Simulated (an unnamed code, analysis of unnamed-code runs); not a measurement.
**V_Al in SrAl2S4 (Cccm), charge 0**

One charge state (0) of a vacancy in SrAl2S4 (Cccm), run in a cell of 56 host atoms with 1 Al taken out.

Method: plane-wave PAW DFT, PBEsol; relaxation and single points of a defect supercell, in the unnamed code.

### Step 1. Set-up

The cell holds 55 atoms: 8 Sr, 15 Al and 32 S. Its edges and angles: a = 14.695 Å, b = 11.978 Å, c = 11.937 Å, α = 75.8°, β = 52.2°, γ = 52.0°. It derives from SrAl2S4 (space group Cccm). Nearest the centre at fractional (0.619, 0.381, 0.620): S30 at 2.25 Å, S47 at 2.27 Å, S53 at 2.27 Å, S27 at 2.29 Å, Al13 at 2.95 Å, Al14 at 2.98 Å, S25 at 3.71 Å, Sr4 at 3.76 Å.

The host's dielectric constants go in as inputs: (5.15, 4.65, 4.64) for the electrons alone, (9.32, 8.46, 7.92) with the ions, from a response run on this crystal (DFPT, PBEsol) at that run's own cell.

The cell's shortest repeat is 11.8 Å.

Spin is on, and the cell's moment is fixed at 1 μB.

### Step 2. Geometry, PBEsol

Each atom starts 0.05 Å or so off its site in a random direction: a symmetric start keeps its symmetry, and would miss off-centre moves and Jahn–Teller distortions. Forces are taken at the zone centre alone. The electron count is odd, so at least one spin is unpaired; this run locks the moment at 1 μB.

File q0_M1.relax_smeared/input.yaml:

```yaml
crystal:
  lattice:
    - [0.0, 10.36681709, 10.41477452]
    - [5.91708563, 0.0, 10.41477452]
    - [5.91708563, 10.36681709, 0.0]
  atoms:
    - { symbol: Sr, position: [0.375, 0.875, 0.125] }
    - { symbol: Sr, position: [0.375, 0.875, 0.625] }
    - { symbol: Sr, position: [0.875, 0.375, 0.125] }
    - { symbol: Sr, position: [0.875, 0.375, 0.625] }
    - { symbol: Sr, position: [0.125, 0.625, 0.375] }
    - { symbol: Sr, position: [0.125, 0.625, 0.875] }
    - { symbol: Sr, position: [0.625, 0.125, 0.375] }
    - { symbol: Sr, position: [0.625, 0.125, 0.875] }
    - { symbol: Al, position: [0.11860939, 0.88139061, 0.11981368] }
    - { symbol: Al, position: [0.11860939, 0.88139061, 0.61981368] }
    - { symbol: Al, position: [0.61860939, 0.38139061, 0.11981368] }
    - { symbol: Al, position: [0.38139061, 0.61860939, 0.38018632] }
    - { symbol: Al, position: [0.38139061, 0.61860939, 0.88018632] }
    - { symbol: Al, position: [0.88139061, 0.11860939, 0.38018632] }
    - { symbol: Al, position: [0.88139061, 0.11860939, 0.88018632] }
    - { symbol: Al, position: [0.36981368, 0.13018632, 0.36860939] }
    - { symbol: Al, position: [0.36981368, 0.13018632, 0.86860939] }
    - { symbol: Al, position: [0.86981368, 0.63018632, 0.36860939] }
    - { symbol: Al, position: [0.86981368, 0.63018632, 0.86860939] }
    - { symbol: Al, position: [0.13018632, 0.36981368, 0.13139061] }
    - { symbol: Al, position: [0.13018632, 0.36981368, 0.63139061] }
    - { symbol: Al, position: [0.63018632, 0.86981368, 0.13139061] }
    - { symbol: Al, position: [0.63018632, 0.86981368, 0.63139061] }
    - { symbol: S, position: [0.32363615, 0.67636385, 0.09106717] }
    - { symbol: S, position: [0.32363615, 0.67636385, 0.59106717] }
    - { symbol: S, position: [0.82363615, 0.17636385, 0.09106717] }
    - { symbol: S, position: [0.82363615, 0.17636385, 0.59106717] }
    - { symbol: S, position: [0.17636385, 0.82363615, 0.40893283] }
    - { symbol: S, position: [0.17636385, 0.82363615, 0.90893283] }
    - { symbol: S, position: [0.67636385, 0.32363615, 0.40893283] }
    - { symbol: S, position: [0.67636385, 0.32363615, 0.90893283] }
    - { symbol: S, position: [0.34106717, 0.15893283, 0.07363615] }
    - { symbol: S, position: [0.34106717, 0.15893283, 0.57363615] }
    - { symbol: S, position: [0.84106717, 0.65893283, 0.07363615] }
    - { symbol: S, position: [0.84106717, 0.65893283, 0.57363615] }
    - { symbol: S, position: [0.15893283, 0.34106717, 0.42636385] }
    - { symbol: S, position: [0.15893283, 0.34106717, 0.92636385] }
    - { symbol: S, position: [0.65893283, 0.84106717, 0.42636385] }
    - { symbol: S, position: [0.65893283, 0.84106717, 0.92636385] }
    - { symbol: S, position: [0.41743096, 0.91743096, 0.33256904] }
    - { symbol: S, position: [0.41743096, 0.91743096, 0.83256904] }
    - { symbol: S, position: [0.91743096, 0.41743096, 0.33256904] }
    - { symbol: S, position: [0.91743096, 0.41743096, 0.83256904] }
    - { symbol: S, position: [0.08256904, 0.08256904, 0.16743096] }
    - { symbol: S, position: [0.08256904, 0.08256904, 0.66743096] }
    - { symbol: S, position: [0.58256904, 0.58256904, 0.16743096] }
    - { symbol: S, position: [0.58256904, 0.58256904, 0.66743096] }
    - { symbol: S, position: [0.08256904, 0.58256904, 0.16743096] }
    - { symbol: S, position: [0.08256904, 0.58256904, 0.66743096] }
    - { symbol: S, position: [0.58256904, 0.08256904, 0.16743096] }
    - { symbol: S, position: [0.58256904, 0.08256904, 0.66743096] }
    - { symbol: S, position: [0.41743096, 0.41743096, 0.33256904] }
    - { symbol: S, position: [0.41743096, 0.41743096, 0.83256904] }
    - { symbol: S, position: [0.91743096, 0.91743096, 0.33256904] }
    - { symbol: S, position: [0.91743096, 0.91743096, 0.83256904] }
  host:
    repeats: [1, 1, 1]
    atoms:
      - { symbol: Sr, position: [0.375, 0.875, 0.125] }
      - { symbol: Sr, position: [0.375, 0.875, 0.625] }
      # ... 54 more atoms of the perfect host
basis:
  ecutwfc: 420
  xc_grid: 2
hamiltonian:
  xc: pbesol
kpoints:
  mp_grid: { grid: [1, 1, 1] }
magnetization:
  spin_polarized: true
  initial_magnetization: 1
  spin_locking: { lock_magnetization: hard }
scf:
  occupations: { method: fermi_dirac, width: 0.01 }
  max_iter: 60
output:
  forces: true
  charged_corrections:
    epsilon: [5.15, 4.65, 4.64]
    static_epsilon: [9.32, 8.46, 7.92]
    defect_position: [0.619155, 0.380845, 0.62021]
relax:
  f_tol: 0.01
  max_steps: 80
  random_displacement: { amplitude: 0.05, seed: 4404 }
checkpoint:
  write: "../q0_M1.relax_smeared.run"
  compress: false
  write_wavefunctions: true
  write_every: 100000
```

Run with:

```sh
> dft run input.yaml --threads 4 --pin off --max-ram 7536MiB --backend cpu --events-out ev --progress --plain --runs-dir out
```

Numbers of over 12 decimals in the logs are rounded to 6 here.

The log of the run:

```text
[... repeated set-up lines and file paths are left out, and long positions are rounded to six places ...]
Engine: dft, aarch64-unknown-linux-gnu
Pseudopotentials: kind: paw
Pseudopotential: Sr, paw, valence charge 10, recommended cutoff 420 eV (normal), Sr.paw
Pseudopotential: Al, paw, valence charge 3, recommended cutoff 420 eV (normal), Al.paw
Pseudopotential: S, paw, valence charge 6, recommended cutoff 420 eV (normal), S.paw
Functional definition: PBEsol
  exchange = pbesol_x
  correlation = pbesol_c
Crystal: 55 atoms, lattice volume = 1277.713 Å³
Basis set: ecut = 420 eV, 24919 PW (Γ), exchange–correlation on 200×162×160 points (8 copies of the dense FFT grid, shifted against one another)
Bands: 214, of which v1, the nominal top of the filled ones, is band 159 counted from 1 (158 counted from 0)
Symmetry: 1 space group operations
k-points: 1
Non-local potential: Sr, projectors of the file, l = 0: 3, l = 1: 2, l = 2: 2
Non-local potential: Al, projectors of the file, l = 0: 2, l = 1: 2, l = 2: 1
Non-local potential: S, projectors of the file, l = 0: 2, l = 1: 2, l = 2: 2
PAW form: soft (Blöchl's): semilocal exchange-correlation on the pseudo side does not see the compensation charge
PAW frozen core: Sr, regenerated for the run's functional, and the local potential with it (the file was generated under x = pbe(κ = 0.804, μ = 0.219515), c = pbe(β = 0.066725))
PAW frozen core: Al, regenerated for the run's functional, and the local potential with it (the file was generated under x = pbe(κ = 0.804, μ = 0.219515), c = pbe(β = 0.066725))
PAW frozen core: S, regenerated for the run's functional, and the local potential with it (the file was generated under x = pbe(κ = 0.804, μ = 0.219515), c = pbe(β = 0.066725))
PAW one-centre angular grid: Sr, 110 points (default); XC on 64 Gauss nodes
PAW one-centre angular grid: Al, 110 points (default); XC on 64 Gauss nodes
PAW one-centre angular grid: S, 110 points (default); XC on 64 Gauss nodes
Initial density: superposition of atomic densities (chi_scale 0.1, normalization cell, long waves kept (reshape's long-wave potential 0.06 eV rms))
Starting moments: Σ|m| = 1 μB on 55 of 55 sites
Initial wavefunctions: pseudopotential atomic-orbital guess
Functional: x = pbesol(κ = 0.804, μ = 0.123457), c = pbesol(β = 0.046)
SCF iter   1: F=—  HF=-64209.110866 eV  |F-HF|=—  |Δ(HF+E_count)|=         —  Δρ=1.96e-2 (↑1.88e-2 ↓1.96e-2)  dr2=3.27e1  dr2_m=8.70e-2  M=1.000 μB ∫|m|=1.020 μB  β_m=0.30  ethr=3.10e-3  ⟨swp⟩=9.5  Hψ=2563  notcnv=0  defer=5
preconditioner: auto → Resta (q_TF=auto, 2.163 Å⁻¹)  ε∞=4.3  [insulator: Δε(μ)=0.089 eV  Ē_g=9.138 eV  σ=0.010 eV  W_gap=0.98  n_scr=192 (ndim 8)  ℏωp=16.5 eV  f_vac=0.000  D(μ)=2.23/eV (n_scr^D=0)  ε∞_Penn≈4.3]
spin=Collinear: Resta preconditioning applied to the charge; magnetization (m = ρ↑ − ρ↓) channel mixes plain (no charge-response kernel on spin).
SCF iter   2: F=—  HF=-64203.388074 eV  |F-HF|=—  |Δ(HF+E_count)|=    5.72e0  Δρ=1.43e-2 (↑1.41e-2 ↓1.43e-2)  dr2=1.88e1  dr2_m=7.76e-2  M=1.000 μB ∫|m|=1.036 μB  β_m=0.55  ethr=3.10e-3  ⟨swp⟩=4.0  Hψ=821  notcnv=0  defer=96
SCF iter   3: F=—  HF=-64200.316970 eV  |F-HF|=—  |Δ(HF+E_count)|=    3.07e0  Δρ=1.17e-2 (↑1.08e-2 ↓1.17e-2)  dr2=1.87e1  dr2_m=4.04e-2  M=1.000 μB ∫|m|=1.068 μB  β_m=0.54  ethr=3.10e-3  ⟨swp⟩=3.0  Hψ=634  notcnv=0  defer=96
SCF iter   4: F=—  HF=-64197.985077 eV  |F-HF|=—  |Δ(HF+E_count)|=    2.33e0  Δρ=6.93e-3 (↑6.93e-3 ↓5.62e-3)  dr2=4.49e0  dr2_m=5.11e-2  M=1.000 μB ∫|m|=1.298 μB  β_m=0.58  ethr=3.10e-3  ⟨swp⟩=3.5  Hψ=664  notcnv=0  defer=102
SCF iter   5: F=—  HF=-64197.519181 eV  |F-HF|=—  |Δ(HF+E_count)|=   4.66e-1  Δρ=5.38e-3 (↑5.38e-3 ↓3.86e-3)  dr2=2.10e0  dr2_m=6.17e-2  M=1.000 μB ∫|m|=1.485 μB  β_m=0.70  ethr=1.42e-3  ⟨swp⟩=2.0  Hψ=352  notcnv=0  defer=102
SCF iter   6: F=—  HF=-64197.600392 eV  |F-HF|=—  |Δ(HF+E_count)|=   8.12e-2  Δρ=4.94e-3 (↑4.94e-3 ↓3.56e-3)  dr2=2.39e0  dr2_m=1.91e-2  M=1.000 μB ∫|m|=1.578 μB  β_m=0.60  ethr=6.62e-4  ⟨swp⟩=3.0  Hψ=628  notcnv=0  defer=102
SCF iter   7: F=—  HF=-64197.519390 eV  |F-HF|=—  |Δ(HF+E_count)|=   8.10e-2  Δρ=2.59e-3 (↑2.59e-3 ↓1.63e-3)  dr2=4.37e-1  dr2_m=1.61e-2  M=1.000 μB ∫|m|=1.744 μB  β_m=0.55  ethr=6.62e-4  ⟨swp⟩=2.0  Hψ=420  notcnv=0  defer=101
SCF iter   8: F=—  HF=-64197.518243 eV  |F-HF|=—  |Δ(HF+E_count)|=   1.15e-3  Δρ=1.26e-3 (↑1.26e-3 ↓1.08e-3)  dr2=8.26e-2  dr2_m=8.56e-3  M=1.000 μB ∫|m|=1.821 μB  β_m=0.60  ethr=1.38e-4  ⟨swp⟩=3.0  Hψ=422  notcnv=0  defer=100
SCF iter   9: F=—  HF=-64197.530356 eV  |F-HF|=—  |Δ(HF+E_count)|=   1.21e-2  Δρ=7.19e-4 (↑7.00e-4 ↓7.19e-4)  dr2=1.26e-2  dr2_m=4.74e-3  M=1.000 μB ∫|m|=1.991 μB  β_m=0.80  ethr=2.61e-5  ⟨swp⟩=3.0  Hψ=542  notcnv=0  defer=100
SCF iter  10: F=—  HF=-64197.543086 eV  |F-HF|=—  |Δ(HF+E_count)|=   1.27e-2  Δρ=6.47e-4 (↑6.47e-4 ↓4.39e-4)  dr2=1.77e-2  dr2_m=1.89e-3  M=1.000 μB ∫|m|=2.168 μB  β_m=0.81  ethr=3.96e-6  ⟨swp⟩=3.0  Hψ=581  notcnv=0  defer=100
SCF iter  11: F=—  HF=-64197.546646 eV  |F-HF|=—  |Δ(HF+E_count)|=   3.56e-3  Δρ=1.17e-3 (↑1.17e-3 ↓1.96e-4)  dr2=4.73e-2  dr2_m=4.48e-3  M=1.000 μB ∫|m|=2.262 μB  β_m=0.91  ethr=3.96e-6  ⟨swp⟩=3.0  Hψ=566  notcnv=0  defer=100  recentre
SCF iter  12: F=—  HF=-64197.552069 eV  |F-HF|=—  |Δ(HF+E_count)|=   5.42e-3  Δρ=1.62e-3 (↑1.62e-3 ↓1.60e-4)  dr2=8.19e-2  dr2_m=8.89e-3  M=1.000 μB ∫|m|=2.329 μB  β_m=0.53  ethr=3.96e-6  ⟨swp⟩=2.5  Hψ=654  notcnv=0  defer=100
SCF iter  13: F=-64197.522467 eV  HF=-64197.567211 eV  |F-HF|=4.47e-2  |Δ(HF+E_count)|=   1.51e-2  Δρ=1.69e-3 (↑1.69e-3 ↓4.18e-4)  dr2=6.90e-2  dr2_m=1.19e-2  M=1.000 μB ∫|m|=2.459 μB  β_m=0.57  ethr=3.96e-6  ⟨swp⟩=2.5  Hψ=574  notcnv=0  defer=100
SCF iter  14: F=-64197.579082 eV  HF=-64197.590676 eV  |F-HF|=1.16e-2  |Δ(HF+E_count)|=   2.35e-2  Δρ=1.20e-3 (↑1.20e-3 ↓6.48e-4)  dr2=2.69e-2  dr2_m=8.49e-3  M=1.000 μB ∫|m|=2.597 μB  β_m=0.99  ethr=3.96e-6  ⟨swp⟩=3.0  Hψ=591  notcnv=0  defer=100
SCF iter  15: F=-64197.538862 eV  HF=-64197.582873 eV  |F-HF|=4.40e-2  |Δ(HF+E_count)|=   7.80e-3  Δρ=1.66e-3 (↑1.66e-3 ↓6.22e-4)  dr2=6.91e-2  dr2_m=1.29e-2  M=1.000 μB ∫|m|=2.500 μB  β_m=0.45  ethr=3.96e-6  ⟨swp⟩=3.0  Hψ=578  notcnv=0  defer=100  recentre
SCF iter  16: F=-64197.602034 eV  HF=-64197.615519 eV  |F-HF|=1.35e-2  |Δ(HF+E_count)|=   3.26e-2  Δρ=5.33e-4 (↑2.45e-4 ↓5.33e-4)  dr2=1.68e-2  dr2_m=6.96e-4  M=1.000 μB ∫|m|=2.668 μB  β_m=0.61  ethr=3.96e-6  ⟨swp⟩=3.5  Hψ=799  notcnv=0  defer=100
[...]
relax step  15: F+E_penalty+E_count = -64199.22413362 eV  Δ(F+E_penalty+E_count) = -1.818e-2 eV  max|allowed force component| = 2.086e-1 eV/Å  Δτ_max = 0.1697 Å  (7 SCF iters, dr2 threshold 5.71e-6 eV, accepted)
relax step  16: F+E_penalty+E_count = -64199.23274867 eV  Δ(F+E_penalty+E_count) = -8.615e-3 eV  max|allowed force component| = 4.797e-2 eV/Å  Δτ_max = 0.0517 Å  (6 SCF iters, dr2 threshold 2.07e-5 eV, accepted)
relax step  17: F+E_penalty+E_count = -64199.23349696 eV  Δ(F+E_penalty+E_count) = -7.483e-4 eV  max|allowed force component| = 1.651e-2 eV/Å  Δτ_max = 0.0064 Å  (7 SCF iters, dr2 threshold 1.44e-7 eV, accepted)
relax step  18: F+E_penalty+E_count = -64199.23430182 eV  Δ(F+E_penalty+E_count) = -8.049e-4 eV  max|allowed force component| = 2.104e-2 eV/Å  Δτ_max = 0.0552 Å  (8 SCF iters, accepted)
relax step  19: F+E_penalty+E_count = -64199.23501319 eV  Δ(F+E_penalty+E_count) = -7.114e-4 eV  max|allowed force component| = 1.690e-2 eV/Å  Δτ_max = 0.0448 Å  (8 SCF iters, accepted)
relax step  20: F+E_penalty+E_count = -64199.23531538 eV  Δ(F+E_penalty+E_count) = -3.022e-4 eV  max|allowed force component| = 2.481e-2 eV/Å  Δτ_max = 0.0614 Å  (8 SCF iters, dr2 threshold 1.84e-7 eV, accepted)
relax step  21: F+E_penalty+E_count = -64199.23556551 eV  Δ(F+E_penalty+E_count) = -2.501e-4 eV  max|allowed force component| = 2.096e-2 eV/Å  Δτ_max = 0.0130 Å  (7 SCF iters, dr2 threshold 3.97e-7 eV, accepted)
relax step  22: F+E_penalty+E_count = -64199.23564585 eV  Δ(F+E_penalty+E_count) = -8.034e-5 eV  max|allowed force component| = 1.237e-2 eV/Å  Δτ_max = 0.0131 Å  (7 SCF iters, dr2 threshold 3.13e-7 eV, accepted)
relax step  23: F+E_penalty+E_count = -64199.23567844 eV  Δ(F+E_penalty+E_count) = -3.259e-5 eV  max|allowed force component| = 1.183e-2 eV/Å  Δτ_max = 0.0136 Å  (7 SCF iters, accepted)
SCF iter   1: F=—  HF=-64199.234538 eV  |F-HF|=—  |Δ(HF+E_count)|=         —  Δρ=1.90e-5 (↑1.76e-5 ↓1.90e-5)  dr2=1.35e-5  dr2_m=4.04e-7  M=1.000 μB ∫|m|=1.101 μB  β_m=0.30  ethr=5.96e-8  ⟨swp⟩=4.0  Hψ=964  notcnv=0  defer=102
SCF iter   2: F=—  HF=-64199.235693 eV  |F-HF|=—  |Δ(HF+E_count)|=   1.16e-3  Δρ=1.34e-5 (↑1.24e-5 ↓1.34e-5)  dr2=6.32e-6  dr2_m=2.14e-7  M=1.000 μB ∫|m|=1.101 μB  β_m=0.63  ethr=4.25e-9  ⟨swp⟩=2.0  Hψ=496  notcnv=0  defer=102
SCF iter   3: F=—  HF=-64199.235692 eV  |F-HF|=—  |Δ(HF+E_count)|=   1.07e-6  Δρ=4.78e-6 (↑1.88e-6 ↓4.78e-6)  dr2=1.02e-6  dr2_m=5.43e-8  M=1.000 μB ∫|m|=1.101 μB  β_m=0.59  ethr=1.99e-9  ⟨swp⟩=2.0  Hψ=627  notcnv=0  defer=102
SCF iter   4: F=—  HF=-64199.235692 eV  |F-HF|=—  |Δ(HF+E_count)|=   4.90e-8  Δρ=2.28e-6 (↑1.13e-6 ↓2.28e-6)  dr2=2.64e-7  dr2_m=1.02e-8  M=1.000 μB ∫|m|=1.101 μB  β_m=0.57  ethr=3.21e-10  ⟨swp⟩=2.0  Hψ=521  notcnv=0  defer=102
iter 5 did not close the SCF: its close was put off for a magnetic moment that had not settled (scf_convergence_deferred on its scf_iter line)
SCF iter   5: F=-64199.235692 eV  HF=-64199.235692 eV  |F-HF|=4.90e-9  |Δ(HF+E_count)|=   1.27e-8  Δρ=5.86e-7 (↑4.40e-7 ↓5.86e-7)  dr2=1.92e-8  dr2_m=5.48e-10  M=1.000 μB ∫|m|=1.101 μB  β_m=0.65  ethr=3.15e-11  ⟨swp⟩=3.5  Hψ=1069  notcnv=0
SCF iter   6: F=-64199.235692 eV  HF=-64199.235692 eV  |F-HF|=5.31e-10  |Δ(HF+E_count)|=   2.60e-9  Δρ=1.40e-7 (↑1.34e-7 ↓1.40e-7)  dr2=1.50e-9  dr2_m=1.99e-11  M=1.000 μB ∫|m|=1.101 μB  ethr=6.05e-12  ⟨swp⟩=1.0  Hψ=957  notcnv=0
SCF 24 converged in 6 iterations: F = -64199.235692 eV  dr2 = 1.50e-9
relax step  24: F+E_penalty+E_count = -64199.23569202 eV  Δ(F+E_penalty+E_count) = -1.358e-5 eV  max|allowed force component| = 8.282e-3 eV/Å  Δτ_max = 0.0013 Å  (6 SCF iters, accepted)
NSCF: frozen V_eff on 1 k-points
the band table was solved once a step of the walk had ended and its energy, with any forces and stress, was formed, with the checks that follow a solve (2076 applications of the Hamiltonian). They found nothing against the state; [...]
SCF converged after 6 iterations
Stability checked in part: among states of this total moment the steps that led to this state did not find it unstable. No probe was made; neither looks for a lower state of another moment (fixed_total_moment; see scf.lower_state_search)
Magnetization: 1.0000 μB (159.0000 up, 158.0000 down)
Absolute magnetization: 1.0998 μB (∫|ρ↑−ρ↓|, with the PAW one-centre terms)
Spin contamination: 0.0025 ħ² per cell (⟨S²⟩ above its minimum at these occupations)
Per-site moments (μB) at R_I (Å): [(0.000145056, 1.265170), (0.000439487, 1.241232), (0.00219004, 1.244260), [... 52 left out ...]
Free energy (F): -64199.235692 eV
Harris-Foulkes:  -64199.235692 eV  (|F-HF|=5.31e-10)
Internal energy: -64199.235692 eV  (E = F + TS)
E sigma→0 (E₀):  -64199.235692 eV
Fermi energy:    4.833642 (↑ 5.748814, ↓ 4.833636) eV
--- Per-component energies (eV) ---
  E_band       = -1030.438182
  E_kinetic    = 5754.561593
  E_local      = -10405.725403  (includes V_loc(G=0)·N_el)
  E_nonlocal   = 2692.724410
  E_hartree    = 3012.361268
  E_xc         = -5057.861151
  E_vxc        = -4548.167172  (∫ρ·V_xc dr)
  E_paw        = -46672.555578  (= ΣΔE_a)
  E_vpaw       = -548.554204  (= ΣTr[D̂ρ^β])
  E_aug_tail   = 0.000002  (compensation charges beyond the density's cutoff)
  E_ewald      = -13526.085075
  E_core_change = 3.344242  (= ΣΔE_core)
  E_smearing   = -0.000000  (= −TS)
  E_closure    = -0.000000  (closes the sum)
  Σ components = -64199.235692   (vs F -64199.235692, Δ=0.00e0)
--- Forces (eV/Å), atoms counted from 1 ---
  atom   1  Sr     0.00008353    -0.00047179    -0.00014305
  atom   2  Sr     0.00042670    -0.00067341     0.00025723
  [... 1 atom left out ...]
  atom   4  Sr    -0.00008889     0.00032240    -0.00037936
  [... 3 atoms left out ...]
  atom   8  Sr    -0.00012239     0.00010973    -0.00005614
  [... 4 atoms left out ...]
  atom  13  Al     0.00203965    -0.00049435     0.00017593
  atom  14  Al    -0.00022738    -0.00087058    -0.00017473
  [... 10 atoms left out ...]
  atom  25  S     -0.00146041     0.00200126     0.00019230
  [... 1 atom left out ...]
  atom  27  S     -0.00005945     0.00147149     0.00005010
  [... 2 atoms left out ...]
  atom  30  S     -0.00025844    -0.00092117     0.00002933
  [... 11 atoms left out ...]
  atom  42  S     -0.00018491     0.00014244     0.00022429
  [... 4 atoms left out ...]
  atom  47  S     -0.00151193    -0.00022139    -0.00828162
  [... 5 atoms left out ...]
  atom  53  S     -0.00056526     0.00076911     0.00768895
  [... 2 atoms left out ...]
  max |Σ_I F_I| component: 2.16e-5 eV/Å
--- Band table (eV) ---
  k-point 0 ↑: bands = ["-29.3861", "-29.3835", "-29.2292", "-29.2280", [... 206 left out ...] "10.4340", "10.4559", "10.5026", "10.5487"]
  k-point 0 ↓: bands = ["-29.3857", "-29.3831", "-29.2292", "-29.2280", [... 206 left out ...] "10.4414", "10.4592", "10.5070", "10.5620"]
--- Relaxed structure (24 steps of the walk, 24 accepted, 0 SCFs on fresh bases) ---
  F+E_penalty+E_count = -64199.23569202 eV   max|allowed force component| = 8.282e-3 eV/Å
  atoms:
    - { symbol: Sr, position: [0.375429, 0.876708, 0.127044] }
    - { symbol: Sr, position: [0.371027, 0.875431, 0.624987] }
    [... 1 atom left out ...]
    - { symbol: Sr, position: [0.872954, 0.365646, 0.622418] }
    [... 3 atoms left out ...]
    - { symbol: Sr, position: [0.634302, 0.126823, 0.861102] }
    [... 4 atoms left out ...]
    - { symbol: Al, position: [0.363772, 0.636111, 0.895679] }
    - { symbol: Al, position: [0.882176, 0.117639, 0.385608] }
    [... 10 atoms left out ...]
    - { symbol: S, position: [0.314419, 0.685365, 0.596391] }
    [... 1 atom left out ...]
    - { symbol: S, position: [0.847020, 0.152828, 0.585087] }
    [... 2 atoms left out ...]
    - { symbol: S, position: [0.687667, 0.312067, 0.403052] }
    [... 11 atoms left out ...]
    - { symbol: S, position: [0.917331, 0.419052, 0.331602] }
    [... 4 atoms left out ...]
    - { symbol: S, position: [0.570977, 0.533360, 0.669532] }
    [... 5 atoms left out ...]
    - { symbol: S, position: [0.467718, 0.428982, 0.772640] }
    [... 2 atoms left out ...]
```

Wall time 6 min (4 threads of Arm Neoverse V1, shared host); peak memory 2 GiB.

Relaxation path (22 of 24):

| step | energy less that of the first step (eV) | largest force component (eV/Å) |
| --- | --- | --- |
| 1 | 0.0000 | 1.1496 |
| 2 | -0.5056 | 0.5745 |
| 3 | -0.6433 | 0.1381 |
| 4 | -0.6531 | 0.1007 |
| 5 | -0.6627 | 0.0979 |
| 6 | -0.6747 | 0.0274 |
| 8 | -0.6808 | 0.1037 |
| 9 | -0.6988 | 0.2378 |
| 10 | -0.8265 | 0.8278 |
| 11 | -1.3407 | 1.3741 |
| 12 | -1.4686 | 1.9116 |
| 13 | -1.5766 | 0.3347 |
| 14 | -1.5916 | 0.3022 |
| 15 | -1.6097 | 0.2086 |
| 16 | -1.6184 | 0.0480 |
| 17 | -1.6191 | 0.0165 |
| 19 | -1.6206 | 0.0169 |
| 20 | -1.6209 | 0.0248 |
| 21 | -1.6212 | 0.0210 |
| 22 | -1.6213 | 0.0124 |
| 23 | -1.6213 | 0.0118 |
| 24 | -1.6213 | 0.0083 |

The atoms that moved most (Å, from the sites as typed, ahead of the random displacement, the mean shift of all atoms taken out):

| atom | dx | dy | dz | length |
| --- | --- | --- | --- | --- |
| S53 | -0.281 | -0.103 | 0.646 | 0.712 |
| S47 | -0.274 | -0.101 | -0.632 | 0.696 |
| S27 | -0.170 | 0.177 | 0.000 | 0.246 |
| Al13 | 0.200 | -0.025 | 0.000 | 0.202 |
| Sr8 | -0.067 | -0.051 | 0.117 | 0.144 |
| Sr4 | -0.066 | -0.051 | -0.117 | 0.144 |
| S29 | 0.114 | -0.023 | -0.001 | 0.116 |
| S30 | -0.098 | 0.053 | -0.001 | 0.112 |

The largest force component ends at 0.0083 eV/Å, within the tolerance of 0.01 eV/Å. The energy fell by 1.62 eV, counted from the randomly displaced start.

Neighbours of the ideal centre at the end:

| atom | distance (Å) |
| --- | --- |
| S53 | 1.601 |
| S47 | 1.614 |
| S30 | 2.283 |
| S27 | 2.541 |
| Al14 | 2.962 |
| Al13 | 3.147 |
| Sr4 | 3.644 |
| Sr8 | 3.646 |

Among the atoms that came to bonding distance: S47–S53 2.16 Å (from 3.44).

[end of part 1 of 2]

[Logs are printed without paths, hosts, clocks, repeated set-up lines and the standing remarks that a program may print on its own settings, such as how far it seeks lower states.]

[Hosts, paths, dates, database ids (printed as entryN), source tags and the programs' standing remarks are cut or masked in the printed files.]

[A defect's name tells the site on which it was built; relaxed atoms can leave that site.]

[For some hosts the program warned that the k-mesh of the response run may be too coarse for force constants and the static dielectric constant; such warnings are not shown here.]
